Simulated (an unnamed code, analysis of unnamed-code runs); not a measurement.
# The substitutional impurity Te_Si in Si (Fd-3m) at charge 0, part 2 of 2

One charge state (0) of a substitutional impurity in Si (Fd-3m), run in a cell of 64 host atoms with 1 Si taken out and 1 Te put in.

unnamed code; plane-wave PAW DFT, PBE; relaxation and single points of a defect supercell.

So far: Starting point; Relaxing the atoms, PBE.

## 3. Levels and charges at this geometry

Level of this step: plane-wave PAW DFT, PBE; single point of a neutral defect supercell on the structure relaxed with PBE (unnamed code).

Defect states can disperse in a cell of this size, so the energy is taken again at a 2×2×2 shifted mesh, on the relaxed structure. This run also reports how far each state near the gap is spread.

The sampling is now a 2×2×2 shifted mesh.

Input file q0.point/input.yaml:

```yaml
crystal:
  checkpoint: "../q0.relax_smeared.run"
  host: checkpoint
basis:
  ecutwfc: 420
  xc_grid: 2
hamiltonian:
  xc: pbe
kpoints:
  mp_grid: { grid: [2, 2, 2], shift: [0.5, 0.5, 0.5] }
scf:
  occupations: { method: fermi_dirac, width: 0.01 }
  max_iter: 80
output:
  forces: true
  eigenvalues: true
  charged_corrections:
    epsilon: 12.98
    static_epsilon: 12.98
    defect_position: [0.5, 0.5, 0.5]
  eigenstates: { localisation: true }
  populations: true
  band_densities: [{ bands: [v1, v1] }, { bands: [c1, c1] }]
  write_density: true
  write_potential: true
  volumetric_format: npy
checkpoint:
  read: "../q0.relax_smeared.run"
  write: "../q0.point.run"
  compress: false
  write_wavefunctions: false
  write_every: 100000
```

Run with:

```bash
> dft run input.yaml --threads 4 --pin off --max-ram 8478MiB --backend cpu --events-out ev --progress --plain --runs-dir out
```

Numbers of over 12 decimals in the logs are rounded to 6 here.

Output:

```text
[...]
crystal.checkpoint: the structure is that of <dir>, a `relax` run, at its step 6: its result, under pbe at a charge of 0 e; 64 atoms read, 0 with a starting moment; crystal.structure_sha256 for this input is
[...]
Crystal: 64 atoms, lattice volume = 1309.210 Å³
Basis set: ecut = 420 eV, 25677 PW (Γ), exchange–correlation on 150×150×150 points (8 copies of the dense FFT grid, shifted against one another)
Bands: 198, of which v1, the nominal top of the filled ones, is band 134 counted from 1 (133 counted from 0)
Symmetry: 1 space group operations
[...]
k-points: 4 of 8 (time reversal used)
[...]
SCF iter   7: F=-47034.025425 eV  HF=-47034.025425 eV  |F-HF|=2.32e-8  |Δ(HF+E_count)|=   6.05e-7  Δρ=1.78e-6  dr2=7.72e-8  ethr=3.73e-11  ⟨swp⟩=22.0  Hψ=7791  notcnv=0
SCF 1 converged in 7 iterations: F = -47034.025425 eV  dr2 = 7.72e-8
[...]
SCF converged after 7 iterations
Free energy (F): -47034.025425 eV
[...]
Internal energy: -47034.025425 eV  (E = F + TS)
E sigma→0 (E₀):  -47034.025425 eV
Fermi energy:    6.907016 eV
[...]
--- Forces (eV/Å), atoms counted from 1 ---
  atom   1  Si     0.00196255    -0.00036789    -0.00030021
  atom   2  Si     0.05248315    -0.01298813    -0.01345610
  [... 13 atoms left out ...]
  atom  16  Si     0.16130044     0.16242489    -0.16091160
  [... 6 atoms left out ...]
  atom  23  Si     0.15925200    -0.16254850     0.16168844
  [... 3 atoms left out ...]
  atom  27  Si    -0.02458118     0.09276360     0.02420262
  [... 10 atoms left out ...]
  atom  38  Si    -0.16128082     0.15797051     0.15985373
  [... 3 atoms left out ...]
  atom  42  Si     0.09278739    -0.02444662     0.02478110
  [... 14 atoms left out ...]
  atom  57  Te     0.00271395    -0.00026887     0.00103460
  atom  58  Si    -0.08879604     0.02545012     0.02507784
  atom  59  Si     0.02504077    -0.09142034     0.02513669
  atom  60  Si     0.02411160     0.02439989    -0.09065469
  atom  61  Si    -0.16323808    -0.15987516    -0.16066060
  [... 3 atoms left out ...]
  max |Σ_I F_I| component: 1.31e-6 eV/Å
--- Band table (eV) ---
[...]
[... further k-points left out ...]
--- Löwdin populations: 64 sites ---
  site symbol       q [e]
     0     Si      3.9770
     1     Si      3.9572
  [... 13 atoms left out ...]
    15     Si      3.9690
  [... 6 atoms left out ...]
    22     Si      3.9691
  [... 3 atoms left out ...]
    26     Si      3.9570
  [... 10 atoms left out ...]
    37     Si      3.9689
  [... 3 atoms left out ...]
    41     Si      3.9570
  [... 14 atoms left out ...]
    56     Te     15.7026
    57     Si      3.9570
    58     Si      3.9570
    59     Si      3.9570
    60     Si      3.9690
  [... 3 atoms left out ...]
  spilling = 0.009636 (of n_electrons = 268.000000)
--- Band densities, each state counted as filled ---
  window                                       electrons  max residual (eV)  cut levels
  bands: [v1, v1]                               2.000000             1.2e-9           0
  bands: [c1, c1]                               2.000000             2.7e-4           4
```

Elapsed: 93 s, on 4 threads of Arm Neoverse V2, shared host; peak memory 4.8 GiB.

Under PBE at a 2×2×2 shifted mesh the largest force component on this structure is 0.16 eV/Å, so it isn't at rest in these settings.

States next to the filling edge at the first k-point, on the run's own zero (eigenstates.tsv). The participation number counts the atoms that a state is spread over, of 64; bands count from 0.

```
spin  band  energy (eV)  occupation  participation  largest share on  share
both   128        5.364        2.00           53.6               Si1   0.04
both   129        5.364        2.00           53.6               Si1   0.04
both   130        5.390        2.00           53.1              Si17   0.03
both   131        5.833        2.00           63.1              Si17   0.02
both   132        5.833        2.00           63.1              Si33   0.02
both   133        6.722        2.00           34.2              Si16   0.07
both   134        7.098        0.00           63.1              Si38   0.02
both   135        7.099        0.00           63.1              Si23   0.02
both   136        7.335        0.00           50.4              Si61   0.06
both   137        7.438        0.00           57.5              Si16   0.04
both   138        7.438        0.00           57.5              Si23   0.04
```

Under PBE at the first k-point of a 2×2×2 shifted mesh, the highest filled state is spread over 34 of 64 atoms, and the lowest empty one, 0.38 eV above it, is spread over 63 of 64 atoms.

Löwdin populations of the atoms near the centre, and their excess over far atoms of the same element, which can also hold differences between inequivalent host sites (the log counts sites from 0):

```
atom  distance from the centre (Å)  electrons  excess
Te57                          0.01     15.703       -
Si61                          2.71      3.969   0.005
Si38                          2.72      3.969   0.005
Si16                          2.72      3.969   0.005
Si23                          2.72      3.969   0.006
Si58                          3.91      3.957  -0.007
Si59                          3.91      3.957  -0.007
Si60                          3.91      3.957  -0.007
```

Smooth density of the highest filled band in the ac plane at fractional y = 0.500, through the centre, with atoms of Si and Te within 0.45 Å of it.

Ten even steps from '0' (-0.79 × 1e-2 Å⁻³) to '9' (1.38 × 1e-2 Å⁻³), each cell a mean:
```
4554333333333444444333333334455
5544444433333444443333334444445
4444444443333333333333444444444
3344555444433333333344444554443
3344455444443333333444445554443
3344444434444444444444434444433
3334444444544444444445444444333
3333444445555444445555544443333
3333344445555444444555444433333
3333333444544456654455444333333
4443333444444799995444443333344
3443333444445960297444443333444
4443333444445983597444443333444
4443333444444689975444443333344
3333333445554445444555444333333
3333344445555444444555544443333
3333444445555444444555544444333
3334444344444444444444434444433
3344454444444433334444444544443
3344555444443333333344445554443
3344454444433333333334444554443
4444444443333334333333344444444
5544444333333444443333334444455
4554333333333443444333333334454
```
Columns run along a (10.9 Å), rows up along c (10.9 Å). Atoms in or near the plane, at fractional coordinates: Si at (0.00, 0.00), Si at (0.25, 0.25), Si at (0.00, 0.50), Si at (0.25, 0.75), Si at (0.50, 0.00), Si at (0.75, 0.25), Te at (0.50, 0.50), Si at (0.75, 0.75).

Smooth density of the lowest empty band in the ac plane at fractional y = 0.500, through the centre, with atoms of Si and Te within 0.45 Å of it.

Ten steps, logarithmic in the rise over the least value, from '_' (0.31 × 1e-3 Å⁻³) to '@' (2.34 × 1e-3 Å⁻³), each cell a mean:
```
==**##%%@@@@@@@@@@@@@@@@%%%%##++++##%%@@@@@@@@@@@@@@@@%%%%##==
######%%%%@@@@@@@@@@@@@@@@%%%%%%%%%%%%@@@@@@@@@@@@@@@@%%%%####
%%%%%%%%%%%%%%@@@@%%@@@@@@@@%%%%%%@@@@@@@@%%%%@@@@%%%%%%%%%%%%
@@@@%%%%%%%%@@@@@@%%%%%%@@@@@@@@@@@@@@%%%%%%@@@@@@@@%%%%%%@@@@
@@@@@@%%@@@@@@@@@@@@%%%%%%@@@@@@@@@@@@%%%%%%@@@@@@@@@@%%@@@@@@
@@@@@@@@@@@@@@####@@@@%%%%%%@@@@@@%%%%%%%%@@%%**%%@@@@@@@@@@@@
@@@@@@@@@@@@@@%%%%@@@@%%%%%%%%%%%%%%%%%%%%@@@@%%%%@@@@%%@@@@@@
@@@@@@@@%%%%%%@@@@@@%%%%%%%%%%%%%%%%%%%%%%@@@@@@@@%%%%%%@@@@@@
@@@@@@@@%%%%%%%%%%%%%%%%%%%%%%%%%%%%%%%%%%%%%%%%%%%%%%@@@@@@@@
%%%%%%@@@@@@@@%%%%%%%%%%%%%%%%%%%%%%%%%%%%%%%%%%%%@@@@@@%%%%%%
####%%%%@@@@@@@@%%%%%%%%%%%%########%%%%%%%%%%%%@@@@@@@@%%%%##
--**%%%%@@@@@@@@%%%%%%%%%%##%%@@@@##%%%%%%%%%%%%@@@@@@@@%%##==
++**%%%%@@@@@@@@%%%%%%%%%%####@@%%##%%%%%%%%%%%%@@@@@@@@%%##**
%%%%%%%%@@@@@@%%%%%%%%%%%%%%######%%%%%%%%%%%%%%@@@@@@@@%%%%%%
@@@@@@@@@@%%%%%%%%%%%%%%%%%%%%%%%%%%%%%%%%%%%%%%%%%%@@@@@@@@@@
@@@@@@@@%%%%%%%%@@%%%%%%%%%%%%%%%%%%%%%%%%%%@@@@%%%%%%%%@@@@@@
@@@@@@@@%%%%@@@@@@@@@@%%%%%%%%%%%%%%%%%%%%@@@@@@@@@@%%%%@@@@@@
@@@@@@@@@@@@@@####@@@@%%%%%%%%%%%%%%%%%%@@@@%%##%%@@@@@@@@@@@@
@@@@@@@@@@@@@@%%%%@@@@%%%%@@@@@@@@@@%%%%%%@@%%%%@@@@@@@@@@@@@@
@@@@@@%%%%@@@@@@@@@@%%%%@@@@@@@@@@@@@@%%%%%%@@@@@@@@@@%%@@@@@@
@@%%%%%%%%%%@@@@@@%%%%%%@@@@@@@@@@@@@@@@%%%%@@@@@@%%%%%%%%%%@@
%%%%%%%%%%%%@@@@@@@@@@@@@@%%%%%%%%%%%%@@@@@@@@@@@@@@%%%%%%%%%%
****##%%%%@@@@@@@@@@@@@@%%%%######%%%%@@@@@@@@@@@@@@@@%%%%##**
__++##%%@@@@@@@@@@@@@@@@@@%%**--==##%%@@@@@@@@@@@@@@@@%%%%##--
```
Columns run along a (10.9 Å), rows up along c (10.9 Å). Atoms in or near the plane, at fractional coordinates: Si at (0.00, 0.00), Si at (0.25, 0.25), Si at (0.00, 0.50), Si at (0.25, 0.75), Si at (0.50, 0.00), Si at (0.75, 0.25), Te at (0.50, 0.50), Si at (0.75, 0.75).

Valence density in the ac plane at fractional y = 0.500, through the centre, with atoms of Si and Te within 0.45 Å of it. It is the smooth field of the valence electrons, not physical close to the nuclei.

Ten steps, logarithmic in the rise over the least value, from '_' (0 e/Å³) to '@' (13 e/Å³), each cell a mean:
```
..::::::..____________..::::::..::::::..______________..::::::
::::::....____________....::::::::::::....__________....::::::
..............................................................
____......::::::::::::......______........::::::::::::......__
______....::::::::::::....____________..::::::::::::::..______
______....::::....::::....____________..::::::....::::..______
______....::::..::::::..______________..::::::..::::::..______
______....::::::::::::..______________....::::::::::::....____
..............................................................
::::::......__________....::::----::......________........::::
::::::::..____________..::--**####==--..______________..::::::
..::::::..____________..::++%%@@@@##--::______________..::::..
..::::::..____________..::==##@@%%**--::______________..::::::
::::::....____________..::--==++++--::..____________....::::::
............................::::::::..........................
____......::::::::::......____________......::::::::........__
______....::::::::::::..______________....::::::::::::..______
______....::::....::::..______________..::::::....::::..______
______..::::::....::::....____________..::::::..::::::..______
______....::::::::::::....____________..::::::::::::::....____
............::::..............................::::............
::::::........______......::::::::::........______........::::
::::::::..____________..::::::::::::::....__________....::::::
..::::::..____________..::::::....::::..______________..::::..
```
Columns run along a (10.9 Å), rows up along c (10.9 Å). Atoms in or near the plane, at fractional coordinates: Si at (0.00, 0.00), Si at (0.25, 0.25), Si at (0.00, 0.50), Si at (0.25, 0.75), Si at (0.50, 0.00), Si at (0.75, 0.25), Te at (0.50, 0.50), Si at (0.75, 0.75).

## 4. Outcome

| Property | Result |
| --- | --- |
| charge | 0 |
| total moment | none, the run has no spin polarisation |
| energy gained in the first finished relaxation of this state as set up | 3.17 eV, from the randomly displaced start |
| largest displacement from the ideal sites | 0.35 Å |
| neighbours of Te57 | Si 2.72, Si 2.72, Si 2.72, Si 2.72, Si 3.92, Si 3.92, Si 3.92, Si 3.92, Si 3.92, Si 3.92, Si 3.92, Si 3.92, Si 3.92, Si 3.92 Å |
| move of Te57 off its site | 0.00 Å |
| highest filled state at the first k-point | spread over 34 of 64 atoms |
| lowest empty state at the first k-point | 0.38 eV above it, spread over 63 of 64 atoms |

In words: At charge 0 the cell relaxes by 3.17 eV from its start (a figure that depends in part on that start) in its first finished relaxation; after the last one (PBE) atoms stand up to 0.35 Å from the ideal sites; at the first k-point the highest filled state is spread over 34 of 64 atoms and the lowest empty one lies 0.38 eV above it. place-levels (PBE) holds charge 0 at 0 μB (lowest) and 2 μB (0.26 eV over the lowest), and puts (+1/0) at 0.49 eV and (0/−1) at 0.65 eV (with band filling) above the valence top, with a gap of 0.61 eV. The energy fell by 3.170 eV from the randomly displaced start; against the sites as typed, Si23 ends farthest off, by 0.35 Å, once the mean shift is taken out. What this leaves open: PBE makes the gap too small and tends to spread out bound carriers; spin–orbit coupling, which can matter with heavy atoms, is left out; force components of up to 0.16 eV/Å remain in a run at the final settings.

[Logs are printed without paths, hosts, clocks, repeated set-up lines and the standing remarks that a program may print on its own settings, such as how far it seeks lower states.]

[Hosts, paths, dates, database ids (printed as entryN), source tags and the programs' standing remarks are cut or masked in the printed files.]

[A defect's name tells the site on which it was built; relaxed atoms can leave that site.]

[For some hosts the program warned that the k-mesh of the response run may be too coarse for force constants and the static dielectric constant; such warnings are not shown here.]
